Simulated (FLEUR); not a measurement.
# Calculated records

```cif
data_euzn2sb2
_symmetry_space_group_name_H-M 'P-3m1'
_symmetry_Int_Tables_number 164
_cell_length_a 4.5109
_cell_length_b 4.5109
_cell_length_c 7.5225
_cell_angle_alpha 90.000
_cell_angle_beta 90.000
_cell_angle_gamma 120.000
_cell_volume 132.56
loop_
_atom_site_label
_atom_site_type_symbol
_atom_site_symmetry_multiplicity
_atom_site_Wyckoff_symbol
_atom_site_fract_x
_atom_site_fract_y
_atom_site_fract_z
_atom_site_occupancy
Eu1 Eu 1 a 0.00000 0.00000 0.00000 1
Zn1 Zn 2 d 0.66667 0.33333 0.36150 1
Sb1 Sb 2 d 0.66667 0.33333 0.73257 1
_calc_subject 'Magnetic state of EuZn2Sb2 from several starts'
_calc_method 'PBE with U = 6 eV on Eu f; all-electron FLAPW, Dirac cores, scalar-relativistic bands'
_calc_program 'FLEUR MaX-R8.1'
_calc_settings_of_one_run 'kmax 3.6 1/bohr, gmax 10.8 1/bohr, muffin tin radii Eu: 2.8, Zn: 2.49, Sb: 2.49 bohr, lmax Eu: [10, 8], Zn: [10, 8], Sb: [10, 8], hist occupations, smearing width 0.05 eV, mixer Anderson, mixing 0.05, max iterations 120, stop 0.0001 me/bohr³, collinear spin, 8×4×4 k-mesh, double counting FLL, mesh matched on, seeded occupations whole cubic f orbitals, Hund's first rule, starting moments 7 -7 0 0 0 0 0 0 0 0 μB'
_calc_cost '3 runs, 34 min in all on 4 MPI ranks of Intel Xeon Platinum 8259CL at 2.50GHz (Skylake/Cascade Lake), shared host (the runs of this entry)'
_calc_notes 'This is the lowest of 3 finished starts, no proof of the ground state.'
_calc_lowest_state_found 'antiferromagnetic (initial antiferro q=(0,1/2,0) +-)'
_calc_largest_site_spin_moment '6.97 μB'
_calc_next_finished_state 'ferromagnetic, 0.975 meV a seeded atom higher'
_calc_spinless_run_over_the_lowest_under_a_u_no_clean_measure_of_the_moments '8543 meV a seeded atom'
```

[Logs and program files are shortened in this print: banners, set-up blocks, solver, clock and traceback lines can be left out without a mark of their own.]

[Logs are printed without paths, hosts, clocks, repeated set-up lines and the standing remarks that a program may print on its own settings, such as how far it seeks lower states.]

[Hosts, paths, dates, database ids (printed as entryN), source tags and the programs' standing remarks are cut or masked in the printed files.]

[Where a cell is said to come from a database of computed structures, the database is the Materials Project.]
